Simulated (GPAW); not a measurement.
## Angle-resolved view of monolayer P, strain -1 %

How far below the vacuum do the levels of monolayer P, strain -1 % lie, and where along the normal do they sit?

Main program and level: GPAW 26.7.0; DFT, PBEsol, PAW datasets of GPAW, plane waves, scalar-relativistic.

### 1. The starting structure

The cell holds 4 atoms: 4 P. Cell: a = 4.336 Å, b = 3.283 Å, c = 17.131 Å, α = 90.0°, β = 90.0°, γ = 90.0°. It derives from P. How the cell was made: sheets cut from a layered crystal; 1 sheet; biaxial strain (%): -1. Regions: L1, 2 atoms (2 P); L2, 2 atoms (2 P). Vacuum lies along c.

Coordinates:

```xyz
4
Lattice="4.3355 0.0000 0.0000 0.0000 3.2832 0.0000 0.0000 0.0000 17.1308" Properties=species:S:1:pos:R:3
P     1.8180    0.0000    9.6308
P     0.3498    1.6416    9.6308
P     3.9857    1.6416    7.5000
P     2.5175    0.0000    7.5000
```

### 2. Relaxation

The cut or typed positions aren't at rest, and spectra shift with geometry, so the relaxation comes first.

run.py

```python
import json
import numpy as np
from ase import Atoms
from ase.parallel import paropen
from gpaw import GPAW, PW, FermiDirac, Mixer, MixerDif, setup_paths
from ase.constraints import FixAtoms
from ase.optimize import BFGS

setup_paths.insert(0, '.')
atoms = Atoms(['P', 'P', 'P', 'P'],
              cell=[[4.335507, 0.0, 0.0], [0.0, 3.283236, 0.0], [0.0, 0.0, 17.130768]],
              scaled_positions=[[0.41932, 0.0, 0.562191], [0.08068, 0.5, 0.562191], [0.91932, 0.5, 0.437809], [0.58068, 0.0, 0.437809]],
              pbc=(True, True, True))
params = dict(mode=PW(420),
              xc='PBEsol',
              kpts={'size': (6, 6, 1), 'gamma': True},
              occupations=FermiDirac(0.02),
              nbands=-8,
              maxiter=200,
              txt='gs.txt',
              mixer=Mixer(0.05, 8, 80))
atoms.calc = calc = GPAW(**params)
opt = BFGS(atoms, trajectory='relax.traj', logfile='relax.log')
done = opt.run(fmax=0.03, steps=45)
atoms.get_potential_energy()
ef = calc.get_fermi_level()
nk, ns = len(calc.get_ibz_k_points()), calc.get_number_of_spins()
out = dict(free=atoms.get_potential_energy(force_consistent=True), ef=ef, nel=calc.get_number_of_electrons(), cell=atoms.cell[:], frac=atoms.get_scaled_positions(wrap=False),
           eig=[[calc.get_eigenvalues(k, s) for k in range(nk)] for s in range(ns)], forces=atoms.get_forces(apply_constraint=False), done=bool(done))
out['v'] = calc.get_electrostatic_potential().mean(axis=(0, 1))
with paropen('out.json', 'w') as f:
    json.dump(out, f, default=lambda a: a.tolist())
```

On the command line:

```console
> gpaw-setup -f PBEsol P > setup.log
> OMP_NUM_THREADS=1 mpirun -n 2 gpaw python run.py > run.log
```

Numbers of over 12 decimals in the logs are rounded to 6 here.

The program printed:

```text
__  _  _
 | _ |_)|_||  |
 |__||  | ||/\| - 26.7.0

units:  Angstrom and eV
cores:  2
OpenMP: True

Versions:

Paths:
        _gpaw.cpython-312-x86_64-linux-gnu.so

Git-hashes:

OMP_NUM_THREADS: 1

Environment variables:
  GPAW_CPUPY:          False
  GPAW_DEBUG:          False
  GPAW_MPI_BACKEND:    cgpaw
  GPAW_MPI_OPTIONS:    None
  GPAW_NO_C_EXTENSION: False
  GPAW_NO_GPU_MPI:     False
  GPAW_TRACE:          False
  GPAW_USE_GPUS:       False

Input parameters:
  mode=PW(ecut=420.0),
  kpts=MonkhorstPack(size=(6, 6, 1), gamma=True),
  maxiter=200,
  mixer=Pulay(name='pulay', nmaxold=8, beta=0.05, weight=80, sigma=0.015, g_ss=None),
  nbands=-8,
  occupations=Occupations(name='fermi-dirac', width=0.02, fixmagmom=False),
  xc=XC(name='PBEsol')

Diagonalizing LCAO Hamiltonian
Converting LCAO to pw mode
   .----------.
  /|          |
 * |          |
 | |          |
 | |          |
 | |          |
 | |          |
 | |          |
 | |          |
 | |          |
 | P          |
 | |  P       |
 | |          |
 | |        P |
 | |   P      |
 | |          |
 | |          |
 | |          |
 | |          |
 | |          |
 | |          |
 | .----------.
 |/          /
 *----------*

Atoms  # Å, Bohr magnetons
|   | symbol |        x |        y |        z |    initial magnetic moments |
|---|--------|----------|----------|----------|-----------------------------|
| 0 |      P | 1.817965 | 0.000000 | 9.630764 | ( 0.0000,  0.0000,  0.0000) |
| 1 |      P | 0.349789 | 1.641618 | 9.630764 | ( 0.0000,  0.0000,  0.0000) |
| 2 |      P | 3.985718 | 1.641618 | 7.500004 | ( 0.0000,  0.0000,  0.0000) |
| 3 |      P | 2.517542 | 0.000000 | 7.500004 | ( 0.0000,  0.0000,  0.0000) |

Unit cell  # Å
| periodic |        x |        y |         z |   lengths |    angles |
|----------|----------|----------|-----------|-----------|-----------|
|      yes | 4.335507 | 0.000000 |  0.000000 |  4.335507 | 90.000000 |
|      yes | 0.000000 | 3.283236 |  0.000000 |  3.283236 | 90.000000 |
|      yes | 0.000000 | 0.000000 | 17.130768 | 17.130768 | 90.000000 |

Number of symmetries: 4
Symmetry operations  # r_c * U_cc + t_c -> r_c
|   | kind |            matrix            |
|---|------|------------------------------|
| 0 |  E   |  1, 0, 0,  0, 1, 0,  0, 0, 1 |
| 1 |  σ   |  1, 0, 0,  0,-1, 0,  0, 0, 1 |
| 2 |  C2  | -1, 0, 0,  0, 1, 0,  0, 0,-1 |
| 3 |  i   | -1, 0, 0,  0,-1, 0,  0, 0,-1 |

BZ-sampling:
  Number of BZ points: 36
  Number of IBZ points: 16

  Monkhorst-Pack size: [6, 6, 1]
  Monkhorst-Pack shift: [0.083333, 0.083333, 0.0]

K-points  # in reciprocal-cell coordinates
|     |                                coordinates |     weight |
|-----|--------------------------------------------|------------|
|   0 | (  0.00000000,   0.00000000,   0.00000000) | 0.02777778 |
|   1 | (  0.00000000,   0.16666667,   0.00000000) | 0.05555556 |
|   2 | (  0.00000000,   0.33333333,   0.00000000) | 0.05555556 |
|   3 | (  0.00000000,   0.50000000,   0.00000000) | 0.02777778 |
|   4 | (  0.16666667,   0.00000000,   0.00000000) | 0.05555556 |
|   5 | (  0.16666667,   0.16666667,   0.00000000) | 0.11111111 |
|   6 | (  0.16666667,   0.33333333,   0.00000000) | 0.11111111 |
|   7 | (  0.16666667,   0.50000000,   0.00000000) | 0.05555556 |
|   8 | (  0.33333333,   0.00000000,   0.00000000) | 0.05555556 |
|   9 | (  0.33333333,   0.16666667,   0.00000000) | 0.11111111 |
| ... |                                            |            |
|  15 | (  0.50000000,   0.50000000,   0.00000000) | 0.02777778 |

Plane wave coefficients: 4814
Cutoff: 420.0 eV

Spin-components: 1 (collinear spins)
Bands:           18
Projectors:      20
Spin-degeneracy: 2
Datatype:        complex128

  Storage: CPU
  Wave functions: 21_957_120 bytes (10_978_560 per core)
  Projectors: 21_957_120 bytes (10_978_560 per core)

Parallelization:
  kpt:    2
  domain: 1
  band:   1

Density:
  Valence electrons: 20.0
  Components: 1
  Grid points: [21 16 81]
  Charge: 0.0  # |e|

Potential:
  Grid points: [21 16 81]

species:
  P:
    name:    Phosphorus
    Z:       15.0
    valence: 5
    core:    10
    charge:  0.0  # [|e|]
    compensation charges:
      type: gauss
      rc: 0.30  # [Å]
      lmax: 2
    cutoffs:
      filter: 1.69  # [Å]
      core: 1.81  # [Å]
    projectors
    | kind |    occ | energy [eV] | rcut [Å] |
    |------|--------|-------------|----------|
    |   3s |  2.000 |     -13.916 |    0.953 |
    |   3p |  3.000 |      -5.479 |    0.953 |
    |    s |        |      13.296 |    0.953 |
    |    p |        |      21.732 |    0.953 |
    |    d |        |       0.000 |    0.953 |

    Using partial waves for P as LCAO basis

Reference energy: -37147.566971  # eV

eigensolver:
  PPCG
  Converge bands: occupied
  niter=2

density mixing:
  Pulay-Mixer
  Linear mixing parameters: 0.05
  Old densities: 8
  Fourier metric: weight=80, sigma=0.015

occupation numbers:
  Fermi-Dirac:
    width: 0.0200  # eV

poisson solver:
  ecut: 3360.0  # eV

xc functional:
  name: PBEsol with 2 nearest neighbor stencil

Initialization done in: 1.964 s

convergence criteria:
- Maximum [total energy] change in last 3 cyles: 0.0005 eV / valence electron
- Maximum integral of absolute [dens]ity change: 0.0001 electrons / valence electron
- Maximum integral of absolute [eigenst]ate change: 4e-08 eV^2 / valence electron
maximum number of iterations: 200

SCF iterations
|iter     |     time |      energy | eigst |  dens |
|---------|----------|-------------|-------|-------|
|iter:   1|          |  -22.783706 | +0.21 |       |
|iter:   2|          |  -22.827527 | -1.34 | -1.00 |
|iter:   3|          |  -22.679908 | -2.32 | -1.03 |
|iter:   4|          |  -22.671569 | -2.80 | -1.43 |
|iter:   5|          |  -22.667383 | -3.03 | -1.79 |
|iter:   6|          |  -22.666837c| -3.91 | -2.11 |
|iter:   7|          |  -22.665998c| -3.96 | -2.32 |
|iter:   8|          |  -22.666005c| -5.23 | -2.84 |
|iter:   9|          |  -22.665982c| -5.18 | -2.83 |
|iter:  10|          |  -22.665933c| -5.27 | -3.08 |
|iter:  11|          |  -22.665931c| -6.44 | -3.63 |
|iter:  12|          |  -22.665931c| -7.09 | -4.00c|
|iter:  13|          |  -22.665931c| -7.70c| -4.50c|

Converged in 13 steps
SCF loop duration: 14.883 s (1.145 s/step)
Energy contributions relative to reference atoms: (reference = -37147.566971)

Energy contributions:
  Kinetic:          26.220139
  Coulomb:         -24.762899
  Zero:             -0.091316
  External:          0.000000
  Xc:              -24.031855
  Entropy:          -0.000000
  Spinorbit:         0.000000
  ----------------------------
  Free energy:     -22.665931
  Extrapolated:    -22.665931

dipole moment: (0.000006, -17.797131, 0.000024)  # |e|*Ang

Fermi level: -1.153
Eigenvalues  # (at kpt = [0.000, 0.000, 0.000])
| band index |      eig [eV] | occ [0-2] |
|------------|---------------|-----------|
|          0 |       -16.845 |     2.000 |
|        ... |               |           |
|          2 |       -10.344 |     2.000 |
|          3 |        -7.412 |     2.000 |
|          4 |        -6.317 |     2.000 |
|          5 |        -5.832 |     2.000 |
|          6 |        -5.082 |     2.000 |
|          7 |        -3.478 |     2.000 |
|          8 |        -3.343 |     2.000 |
|          9 |        -1.403 |     2.000 |
|         10 |        -0.902 |     0.000 |
|         11 |        -0.070 |     0.000 |
|         12 |         1.196 |     0.000 |
|         13 |         2.163 |     0.000 |
|         14 |         2.917 |     0.000 |
|         15 |         2.943 |     0.000 |
|         16 |         4.061 |     0.000 |
|         17 |         4.587 |     0.000 |

Gap: 0.501 eV
Transition (v -> c):
  (s=0, k=0, n=9, [0.00, 0.00, 0.00]) -> (s=0, k=0, n=10, [0.00, 0.00, 0.00])
No difference between direct/indirect transitions

Forces  # eV/Ang
|        x |       y |        z |
|----------|---------|----------|
|  0.20876 | 0.00000 | -0.03270 |  # P    0
| -0.20876 | 0.00000 | -0.03270 |  # P    1
|  0.20876 | 0.00000 |  0.03270 |  # P    2
| -0.20876 | 0.00000 |  0.03270 |  # P    3

Force computation time: 0.136  # s
   .----------.
  /|          |
 * |          |
 | |          |
 | |          |
 | |          |
 | |          |
 | |          |
 | |          |
 | |          |
 | P          |
 | |  P       |
 | |          |
 | |        P |
 | |   P      |
 | |          |
 | |          |
 | |          |
 | |          |
 | |          |
 | |          |
 | .----------.
 |/          /
 *----------*

Atoms  # Å, Bohr magnetons
|   | symbol |        x |        y |        z |    initial magnetic moments |
|---|--------|----------|----------|----------|-----------------------------|
| 0 |      P | 1.820947 | 0.000000 | 9.630296 | ( 0.0000,  0.0000,  0.0000) |
| 1 |      P | 0.346806 | 1.641618 | 9.630296 | ( 0.0000,  0.0000,  0.0000) |
| 2 |      P | 3.988701 | 1.641618 | 7.500472 | ( 0.0000,  0.0000,  0.0000) |
| 3 |      P | 2.514560 | 0.000000 | 7.500472 | ( 0.0000,  0.0000,  0.0000) |

Unit cell  # Å
| periodic |        x |        y |         z |   lengths |    angles |
|----------|----------|----------|-----------|-----------|-----------|
|      yes | 4.335507 | 0.000000 |  0.000000 |  4.335507 | 90.000000 |
|      yes | 0.000000 | 3.283236 |  0.000000 |  3.283236 | 90.000000 |
|      yes | 0.000000 | 0.000000 | 17.130768 | 17.130768 | 90.000000 |

Initialization done in: 0.309 s

convergence criteria:
- Maximum [total energy] change in last 3 cyles: 0.0005 eV / valence electron
- Maximum integral of absolute [dens]ity change: 0.0001 electrons / valence electron
- Maximum integral of absolute [eigenst]ate change: 4e-08 eV^2 / valence electron
maximum number of iterations: 200

SCF iterations
|iter     |     time |      energy | eigst |  dens |
|---------|----------|-------------|-------|-------|
|iter:   1|          |  -22.668612c| -4.05 |       |
|iter:   2|          |  -22.668523c| -5.72 | -2.83 |
|iter:   3|          |  -22.668123c| -4.72 | -2.88 |
|iter:   4|          |  -22.668122c| -6.39 | -3.17 |
|iter:   5|          |  -22.668063c| -5.60 | -3.19 |
|iter:   6|          |  -22.668060c| -6.58 | -3.48 |
|iter:   7|          |  -22.668056c| -6.68 | -3.60 |
|iter:   8|          |  -22.668055c| -7.39 | -4.08c|
|iter:   9|          |  -22.668055c| -7.86c| -4.14c|

Converged in 9 steps
SCF loop duration: 10.190 s (1.132 s/step)
Energy contributions relative to reference atoms: (reference = -37147.566971)

Energy contributions:
  Kinetic:          25.975888
  Coulomb:         -24.568307
  Zero:             -0.093694
  External:          0.000000
  Xc:              -23.981942
  Entropy:          -0.000000
  Spinorbit:         0.000000
  ----------------------------
  Free energy:     -22.668055
  Extrapolated:    -22.668055

dipole moment: (0.000046, -17.797555, 0.000182)  # |e|*Ang

Fermi level: -1.149
Eigenvalues  # (at kpt = [0.000, 0.000, 0.000])
| band index |      eig [eV] | occ [0-2] |
|------------|---------------|-----------|
|          0 |       -16.835 |     2.000 |
|        ... |               |           |
|          2 |       -10.361 |     2.000 |
|          3 |        -7.402 |     2.000 |
|          4 |        -6.330 |     2.000 |
|          5 |        -5.835 |     2.000 |
|          6 |        -5.058 |     2.000 |
|          7 |        -3.485 |     2.000 |
|          8 |        -3.303 |     2.000 |
|          9 |        -1.411 |     2.000 |
|         10 |        -0.887 |     0.000 |
|         11 |        -0.048 |     0.000 |
|         12 |         1.222 |     0.000 |
|         13 |         2.148 |     0.000 |
|         14 |         2.916 |     0.000 |
|         15 |         2.949 |     0.000 |
|         16 |         4.059 |     0.000 |
|         17 |         4.585 |     0.000 |

Gap: 0.524 eV
Transition (v -> c):
  (s=0, k=0, n=9, [0.00, 0.00, 0.00]) -> (s=0, k=0, n=10, [0.00, 0.00, 0.00])
No difference between direct/indirect transitions

Forces  # eV/Ang
|        x |       y |        z |
|----------|---------|----------|
|  0.13855 | 0.00000 | -0.01486 |  # P    0
| -0.13854 | 0.00000 | -0.01486 |  # P    1
|  0.13854 | 0.00000 |  0.01486 |  # P    2
| -0.13855 | 0.00000 |  0.01486 |  # P    3

Force computation time: 0.123  # s
   .----------.
  /|          |
 * |          |
 | |          |
 | |          |
 | |          |
 | |          |
 | |          |
 | |          |
 | |          |
 | P          |
 | |  P       |
 | |          |
 | |        P |
 | |   P      |
 | |          |
 | |          |
 | |          |
 | |          |
 | |          |
 | |          |
 | .----------.
 |/          /
 *----------*

Atoms  # Å, Bohr magnetons
|   | symbol |        x |         y |        z |    initial magnetic moments |
|---|--------|----------|-----------|----------|-----------------------------|
| 0 |      P | 1.826772 | -0.000000 | 9.629670 | ( 0.0000,  0.0000,  0.0000) |
| 1 |      P | 0.340982 |  1.641618 | 9.629670 | ( 0.0000,  0.0000,  0.0000) |
| 2 |      P | 3.994525 |  1.641618 | 7.501098 | ( 0.0000,  0.0000,  0.0000) |
| 3 |      P | 2.508735 |  0.000000 | 7.501098 | ( 0.0000,  0.0000,  0.0000) |

Unit cell  # Å
| periodic |        x |        y |         z |   lengths |    angles |
|----------|----------|----------|-----------|-----------|-----------|
|      yes | 4.335507 | 0.000000 |  0.000000 |  4.335507 | 90.000000 |
|      yes | 0.000000 | 3.283236 |  0.000000 |  3.283236 | 90.000000 |
|      yes | 0.000000 | 0.000000 | 17.130768 | 17.130768 | 90.000000 |

Initialization done in: 0.281 s

convergence criteria:
- Maximum [total energy] change in last 3 cyles: 0.0005 eV / valence electron
- Maximum integral of absolute [dens]ity change: 0.0001 electrons / valence electron
- Maximum integral of absolute [eigenst]ate change: 4e-08 eV^2 / valence electron
maximum number of iterations: 200

SCF iterations
|iter     |     time |      energy | eigst |  dens |
|---------|----------|-------------|-------|-------|
|iter:   1|          |  -22.672137c| -3.46 |       |
|iter:   2|          |  -22.671748c| -5.14 | -2.52 |
|iter:   3|          |  -22.670072c| -4.09 | -2.57 |
|iter:   4|          |  -22.670060c| -5.81 | -2.86 |
|iter:   5|          |  -22.669793c| -4.92 | -2.89 |
|iter:   6|          |  -22.669785c| -6.28 | -3.21 |
|iter:   7|          |  -22.669767c| -6.08 | -3.29 |
|iter:   8|          |  -22.669766c| -6.82 | -3.79 |
|iter:   9|          |  -22.669765c| -7.25 | -3.82 |
|iter:  10|          |  -22.669765c| -7.49c| -4.48c|

Converged in 10 steps
SCF loop duration: 11.407 s (1.141 s/step)
Energy contributions relative to reference atoms: (reference = -37147.566971)

Energy contributions:
  Kinetic:          25.500919
  Coulomb:         -24.201232
  Zero:             -0.092825
  External:          0.000000
  Xc:              -23.876626
  Entropy:          -0.000000
  Spinorbit:         0.000000
  ----------------------------
  Free energy:     -22.669765
  Extrapolated:    -22.669765

dipole moment: (0.000043, -17.798841, 0.000168)  # |e|*Ang

Fermi level: -1.144
Eigenvalues  # (at kpt = [0.000, 0.000, 0.000])
| band index |      eig [eV] | occ [0-2] |
|------------|---------------|-----------|
|          0 |       -16.815 |     2.000 |
|        ... |               |           |
|          2 |       -10.392 |     2.000 |
|          3 |        -7.382 |     2.000 |
|          4 |        -6.355 |     2.000 |
|          5 |        -5.843 |     2.000 |
|          6 |        -5.010 |     2.000 |
|          7 |        -3.499 |     2.000 |
|          8 |        -3.224 |     2.000 |
|          9 |        -1.427 |     2.000 |
|         10 |        -0.861 |     0.000 |
|         11 |        -0.006 |     0.000 |
|         12 |         1.270 |     0.000 |
|         13 |         2.120 |     0.000 |
|         14 |         2.914 |     0.000 |
|         15 |         2.962 |     0.000 |
|         16 |         4.056 |     0.000 |
|         17 |         4.581 |     0.000 |

Gap: 0.566 eV
Transition (v -> c):
  (s=0, k=0, n=9, [0.00, 0.00, 0.00]) -> (s=0, k=0, n=10, [0.00, 0.00, 0.00])
No difference between direct/indirect transitions

Forces  # eV/Ang
|        x |       y |        z |
|----------|---------|----------|
|  0.00659 | 0.00000 |  0.01445 |  # P    0
| -0.00659 | 0.00000 |  0.01445 |  # P    1
|  0.00659 | 0.00000 | -0.01445 |  # P    2
| -0.00659 | 0.00000 | -0.01445 |  # P    3

Force computation time: 0.153  # s
```

The job ended after 42 s (2 MPI ranks of Intel Xeon at 2.80GHz (Skylake/Cascade Lake), shared host).

The steps of the relaxation:

| step | energy less that of the first step (eV) | largest force (eV/Å) |
| --- | --- | --- |
| 1 | 0.0000 | 0.2113 |
| 2 | -0.0021 | 0.1393 |
| 3 | -0.0038 | 0.0159 |

Final coordinates:

```
P
1.0
     4.33551    0.00000    0.00000
     0.00000    3.28324    0.00000
     0.00000    0.00000   17.13077
P
4
Direct
  0.42135 0.00000 0.56213
  0.07865 0.50000 0.56213
  0.92135 0.50000 0.43787
  0.57865 0.00000 0.43787
```

A gap read on the k-mesh alone can miss the band edges.

Numbers from this step:

```yaml
free_energy: -22.67 eV
fermi_energy: -1.144 eV
gap_on_the_k_mesh: 0.5659 eV
ionisation_potential_upper_face: 4.847 eV
upper_vacuum_level_less_the_lowest_empty_level_kohn_sham_affinity: 4.281 eV
ionisation_potential_lower_face: 4.847 eV
```

The relaxation ends 1.0 meV an atom lower, with a reported largest force of 0.016 eV/Å.

[end of part 1 of 2]

[Logs are printed without paths, hosts, clocks, repeated set-up lines and the standing remarks that a program may print on its own settings, such as how far it seeks lower states.]

[Hosts, paths, dates, database ids (printed as entryN), source tags and the programs' standing remarks are cut or masked in the printed files.]

[Maps of the electrostatic potential energy from the unnamed code leave out the sawtooth potential of an applied field or a dipole correction, so their vacuum need not be flat; work functions include it.]
